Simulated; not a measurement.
# Te2Mo (model structure) sheet: optical absorption

Aim: how much light one layer of Te2Mo (model structure) absorbs, and at which energies. The cell was made here by substitution or stacking, whether or not such a phase is known.

Main program and level: unnamed code; DFT, PBE, plane-wave PAW, default files, scalar-relativistic, independent-particle optical response without local fields.

Report form: the programs' logs are mostly left out.

### Step 1. The starting structure

The cell holds 3 atoms: 2 Te and 1 Mo. Cell: a = 3.594 Å, b = 3.594 Å, c = 30.959 Å, α = 90.0°, β = 90.0°, γ = 120.0°. All Se replaced by Te in a single layer of MoSe2. Vacuum lies along c. The height across the vacuum is the one that the program set for its solve, not the one typed.

### Step 2. Relaxation

Spectra hang on bond lengths, so the cell is first brought to its minimum.

This step: DFT, PBE, plane-wave PAW, default files, scalar-relativistic, relaxation.

input.yaml reads:

```yaml
crystal:
  lattice:
    - [3.59416559, 0.0, 0.0]
    - [-1.79708279, 3.1126387, 0.0]
    - [0.0, 0.0, 19.30763106]
  atoms:
    - { symbol: Te, position: [0.33333333, 0.66666667, 0.59269986] }
    - { symbol: Te, position: [0.33333333, 0.66666667, 0.40730014] }
    - { symbol: Mo, position: [0.0, 0.0, 0.50004769] }
  periodic: [true, true, false]
kpoints:
  mp_grid: { grid: [7, 7, 1] }
scf:
  occupations: { method: fermi_dirac, width: 0.05 }
hamiltonian:
  xc: pbe
  pseudopotentials: { kind: paw }
output:
  forces: true
  stress: true
relax:
  f_tol: 0.02
  max_steps: 50
  cell: {}
```

Started as:

```
> dft run input.yaml --threads 4 --pin off --max-ram 8192MiB --backend cpu --events-out ev --progress --plain --runs-dir out
```

The job ended after 8.2 s (4 threads of Arm Neoverse V2, shared host; peak memory 0.61 GiB; 29 s of CPU time).

With the open boundary the program solves in a cell lengthened to 31.0 Å along the normal; volumes below are of that cell.

Step by step:

```csv
step,energy less that of the first step (eV),largest force component (eV/Å),volume (Å³)
1,0.0000,0.0600,346.35
2,-0.0040,0.2477,336.80
3,-0.0087,0.0146,338.65
4,-0.0087,0.0013,338.82
5*,-0.0084,0.0013,338.82
```

Relaxation steps marked * repeat the geometry before them on a plane-wave basis chosen anew for their cell, so energy and pressure can jump there.

The run keeps the 6 symmetry operations that it works with, so distortions that break them were not tested.

```csv
cell as run,before,after,change
a (Å),3.594,3.555,-1.1 %
b (Å),3.594,3.555,-1.1 %
```

The atoms that moved most (Å, along periodic axes as changes of fractional coordinates times the final cell, across vacuum about the mean position):

```csv
atom,dx,dy,dz,length
Te1,0.000,0.000,0.018,0.018
Te2,0.000,0.000,-0.018,0.018
```

Final coordinates:

```cif
data_structure
_symmetry_space_group_name_H-M 'P 1'
_symmetry_Int_Tables_number 1
_cell_length_a 3.5549
_cell_length_b 3.5549
_cell_length_c 30.9593
_cell_angle_alpha 90.000
_cell_angle_beta 90.000
_cell_angle_gamma 120.000
_cell_volume 338.82
loop_
_atom_site_label
_atom_site_type_symbol
_atom_site_fract_x
_atom_site_fract_y
_atom_site_fract_z
_atom_site_occupancy
Te1 Te 0.33333 0.66667 0.37023 1
Te2 Te 0.33333 0.66667 0.25344 1
Mo3 Mo 0.00000 0.00000 0.31183 1
```

The relaxation ends with a largest force component of 0.0013 eV/Å.

### Step 3. Ground state and bands

First the ground state: is it a metal or has it a gap?

This step: DFT, PBE, plane-wave PAW, default files, scalar-relativistic, ground state.

The cell differs from the one that the last finished run ended in (c 30.959 → 18.620 Å).

input.yaml reads:

```yaml
crystal:
  lattice:
    - [3.5548554621, -2.9e-09, 0.0]
    - [-1.7774277286, 3.0785951384, 0.0]
    - [0.0, 0.0, 18.62]
  atoms:
    - { symbol: Te, position: [0.3333333333, 0.6666666667, 0.5970966826] }
    - { symbol: Te, position: [0.3333333333, 0.6666666667, 0.4029033174] }
    - { symbol: Mo, position: [0.0, 0.0, 0.4999967597] }
kpoints:
  mp_grid: { grid: [7, 7, 1] }
  band_path:
    path:
      - [0.0, 0.0, 0.0]
      - [0.5, 0.0, 0.0]
      - [0.33333333, 0.33333333, 0.0]
      - [0.0, 0.0, 0.0]
    npoints: 20
scf:
  occupations: { method: fermi_dirac, width: 0.05 }
  n_extra_bands: 7
hamiltonian:
  xc: pbe
  pseudopotentials: { kind: paw }
output:
  forces: true
  stress: true
  populations: true
  write_bands: true
  write_density: true
  write_potential: true
  elf: true
  volumetric_format: npy
```

The job ended after 4 s (4 threads; peak memory 0.56 GiB).

Read-outs, printed or worked out from the files:

* free energy: -18916.7290 eV
* Fermi energy: 2.002 eV
* gap by band count: 1.392 eV
* electrons: 46
* symmetry operations: 12
* gap on the path: 1.079 eV
* least direct gap on the path: 1.079 eV

There is a gap, 1.08 eV on the path, so no carriers' term is needed.

The electronic bands at the labelled points (eV, zero at the Fermi level; v1 is the highest filled band, c1 the lowest empty one):

```csv
point,v4,v3,v2,v1,c1,c2,c3,c4
Γ,-2.19,-1.42,-1.42,-1.00,2.49,2.49,2.76,2.76
halfway,-2.22,-1.70,-1.58,-1.32,0.95,1.58,1.66,2.92
M,-2.82,-2.17,-1.28,-0.87,0.84,1.17,2.71,3.08
halfway,-3.19,-2.64,-2.16,-0.74,0.81,1.43,1.87,3.08
K,-3.46,-3.46,-2.27,-0.55,0.53,1.33,1.95,3.45
halfway,-2.99,-2.02,-1.37,-1.12,0.76,1.26,1.40,2.86
Γ,-2.19,-1.42,-1.42,-1.00,2.49,2.49,2.76,2.76
```

Valence density in the ca plane at fractional y = 0.667, with atoms of Te within 0.2 Å of it. It is the smooth field of the valence electrons, not physical close to the nuclei.

Values in units of 1e0 e/Å³, 5 rows by 16 columns, each cell a mean:
```
0.0 0.0 0.0 0.0 0.0 0.0 0.2 0.3 0.3 0.2 0.1 0.0 0.0 0.0 0.0 0.0
0.0 0.0 0.0 0.0 0.0 0.1 0.4 0.3 0.3 0.4 0.1 0.0 0.0 0.0 0.0 0.0
0.0 0.0 0.0 0.0 0.0 0.4 5.0 0.6 0.3 4.8 0.8 0.0 0.0 0.0 0.0 0.0
0.0 0.0 0.0 0.0 0.0 0.6 8.8 0.7 0.4 8.5 1.3 0.0 0.0 0.0 0.0 0.0
0.0 0.0 0.0 0.0 0.0 0.2 0.9 0.3 0.3 0.9 0.3 0.0 0.0 0.0 0.0 0.0
```
Atoms in or near the plane, at fractional coordinates: Te at (0.60, 0.33), Te at (0.40, 0.33).

ELF in the ca plane at fractional y = 0.667, with atoms of Te within 0.2 Å of it. It is the smooth field of the valence electrons, not physical close to the nuclei.

Ten even steps from '0' (0.00) to '9' (0.86), each cell a mean:
```
00000000000000123443222124432100000000000000
00000000000000012333122123321100000000000000
00000000000012466666422356666531000000000000
00000000000137986445632564457985200000000000
00000000000268984003532541026997410000000000
00000000000369983003532441016997410000000000
00000000000147986335632554347986200000000000
00000000000013677666422366667752000000000000
```
Atoms in or near the plane, at fractional coordinates: Te at (0.60, 0.33), Te at (0.40, 0.33).

### Step 4. Spectrum

With the density converged, the vertical transitions are summed over the zone.

This step: DFT, PBE, plane-wave PAW, default files, scalar-relativistic, independent-particle optical response without local fields.

input.yaml, the sections that differ from step 3:

```yaml
kpoints:
  mp_grid: { grid: [7, 7, 1] }
scf:
  occupations: { method: fixed }
output:
  optics:
    e_range: [0, 15]
    de: 0.05
    sigma: 0.2
    nscf_kmesh: { grid: [18, 18, 1] }
    bands: { spectra_wanted_up_to: 15 }
# crystal, hamiltonian: as in step 3
```

Run time: 41 s. Hardware: 4 threads; peak memory 1.2 GiB; 2.7 min of CPU time.

Numbers from this step:

```
static polarisability along x                         : 11.00 Å
onset (0.5 % absorbance, or the direct gap if higher) : 1.079 eV
strongest absorbance peak                             : 4.867 eV
peak absorbance                                       : 21.79 %
least direct gap on the mesh                          : 1.079 eV
bands summed                                          : 71
spectra valid up to                                   : 20.89 eV
program's estimate of the k-sum error in Im epsilon   : 0.05 %
electrons in the f-sum                                : 26.80
```

The absorbance of the free sheet, E ∥ x or y has structure finer than the step of the table below, so its rows give means over 0.5 eV, whole bins alone (the curve runs from 0 to 15 eV). Peaks (eV: height): 1.80: 14.4, 2.95: 21.6, 4.85: 21.8, 8.45: 20.1.

The absorbance of the free sheet, E ∥ x or y by photon energy; means over each step:

```csv
photon energy (eV),"absorbance of the free sheet, E ∥ x or y (%)"
0.5,0.00306
1.0,1.47
1.5,8.02
2.0,11.6
2.5,13.6
3.0,20.8
3.5,19.5
4.0,15.6
4.5,18.2
5.0,18.4
5.5,7.63
6.0,6.49
6.5,6.39
7.0,6.27
7.5,9.02
8.0,13.8
8.5,19.0
9.0,15.3
9.5,12.4
10.0,9.80
10.5,8.46
11.0,8.67
11.5,6.71
12.0,7.61
12.5,7.18
13.0,6.15
13.5,5.73
14.0,4.81
14.5,4.56
```

The Im polarisability per area, E ∥ x or y has structure finer than the step of the table below, so its rows give means over 0.5 eV, whole bins alone (the curve runs from 0 to 15 eV). Peaks (eV: height): 1.75: 15.1, 2.90: 15.2, 4.85: 9.21, 8.45: 4.76.

Im polarisability per area, E ∥ x or y against photon energy; means over each step:

```csv
photon energy (eV),"Im polarisability per area, E ∥ x or y (Å)"
0.5,0.00674
1.0,2.14
1.5,9.06
2.0,10.6
2.5,10.0
3.0,14.0
3.5,11.1
4.0,7.35
4.5,7.87
5.0,7.34
5.5,2.40
6.0,1.82
6.5,1.65
7.0,1.51
7.5,2.08
8.0,3.15
8.5,4.42
9.0,3.21
9.5,2.36
10.0,1.72
10.5,1.39
11.0,1.36
11.5,0.986
12.0,1.08
12.5,0.977
13.0,0.795
13.5,0.710
14.0,0.569
14.5,0.520
```

Table of Re polarisability per area, E ∥ x or y by photon energy:

photon energy (eV), Re polarisability per area, E ∥ x or y (Å) and a bar from the least value:
```
      0.0       11.0 ######################
      0.5       11.7 #######################
      1.0       15.4 ############################
      1.5       16.6 ##############################
      2.0        5.5 ###############
      2.5        9.6 #####################
      3.0        2.5 ###########
      3.5       -0.3 #######
      4.0       -1.8 #####
      4.5       -0.6 #######
      5.0       -5.6 
      5.5       -3.9 ##
      6.0       -2.2 #####
      6.5       -1.0 ######
      7.0       -0.8 #######
      7.5        0.7 #########
      8.0        0.4 ########
      8.5       -0.9 ######
      9.0       -2.2 #####
      9.5       -2.1 #####
     10.0       -2.0 #####
     10.5       -1.6 #####
     11.0       -1.6 #####
     11.5       -1.5 ######
     12.0       -1.2 ######
     12.5       -1.3 ######
     13.0       -1.2 ######
     13.5       -1.2 ######
     14.0       -1.1 ######
     14.5       -1.1 ######
     15.0       -1.0 ######
```

### Step 5. Static response with local fields

A static field by perturbation theory: the induced potential is included, and the Born charges come with it.

This step: DFT, PBE, plane-wave PAW, default files, scalar-relativistic, static field response by perturbation theory with local fields.

input.yaml, the sections that differ from step 4:

```yaml
crystal:
  lattice:
    - [3.5548554621, -2.9e-09, 0.0]
    - [-1.7774277286, 3.0785951384, 0.0]
    - [0.0, 0.0, 18.62]
  atoms:
    - { symbol: Te, position: [0.3333333333, 0.6666666667, 0.5970966826] }
    - { symbol: Te, position: [0.3333333333, 0.6666666667, 0.4029033174] }
    - { symbol: Mo, position: [0.0, 0.0, 0.4999967597] }
  periodic: [true, true, false]
dielectric: {}
# kpoints, scf, hamiltonian: as in step 4
# output: removed
```

Wall time 41 s (4 threads); peak memory 1.3 GiB; 2.6 min of CPU time.

This step gave:

```
static polarisability along x : 10.45 Å
```

Polarisability per area with local fields (Å):

```
10.45  0.00  0.00
 0.00 10.45  0.00
 0.00  0.00  0.50
```

Diagonal elements. Born, by row:

```csv
atom,Z*xx (e),Z*yy (e),Z*zz (e)
Te1,1.597,1.597,0.076
Te2,1.597,1.597,0.076
Mo3,-3.195,-3.195,-0.151
```

The principal values of the polarisability per area with local fields are 0.50, 10.45 and 10.45 Å.

### Step 6. What came out

| Property | Result |
| --- | --- |
| gap on the path | 1.08 eV |
| least direct gap on the path | 1.08 eV |
| static polarisability along x | 11.0 Å |
| onset (0.5 % absorbance, or the direct gap if higher) | 1.08 eV |
| strongest absorbance peak | 4.87 eV |
| peak absorbance | 21.8 % |
| static polarisability along x (static response with local fields) | 10.5 Å |

What this shows: At this level (PBE, independent particles) the Te2Mo sheet has a static in-plane polarisability of 11.00 Å (10.45 Å with local fields) and absorbs 10.3 % of green light at normal incidence. The gap on the path is direct, 1.08 eV. Lines 0.2 eV wide carry a tail of absorption under the direct gap, past the threshold already at 0.92 eV. In the base run the highest peak of the absorbance is 21.8 % of normally incident light, at 4.87 eV (E ∥ x, up to 15 eV). With local fields and the functional's kernel the static response is 10.5 against 11.0 for independent particles (-5 %). In the base spectrum excitons and phonon-assisted transitions are missing, and so are local fields; PBE gaps are as a rule too small, which pulls the onset down and the polarisability up. In the base run ε includes the program's bounded estimate of what the bands above those summed add. Spin-orbit coupling is left out although heavy atoms are present. In the base run the cell is 18.6 Å high, and the in-plane polarisability is (ε − 1) times that height over 4π; a run in another cell uses its own height.

[Logs are printed without paths, hosts, clocks, repeated set-up lines and the standing remarks that a program may print on its own settings, such as how far it seeks lower states.]

[Hosts, paths, dates, database ids (printed as entryN), source tags and the programs' standing remarks are cut or masked in the printed files.]
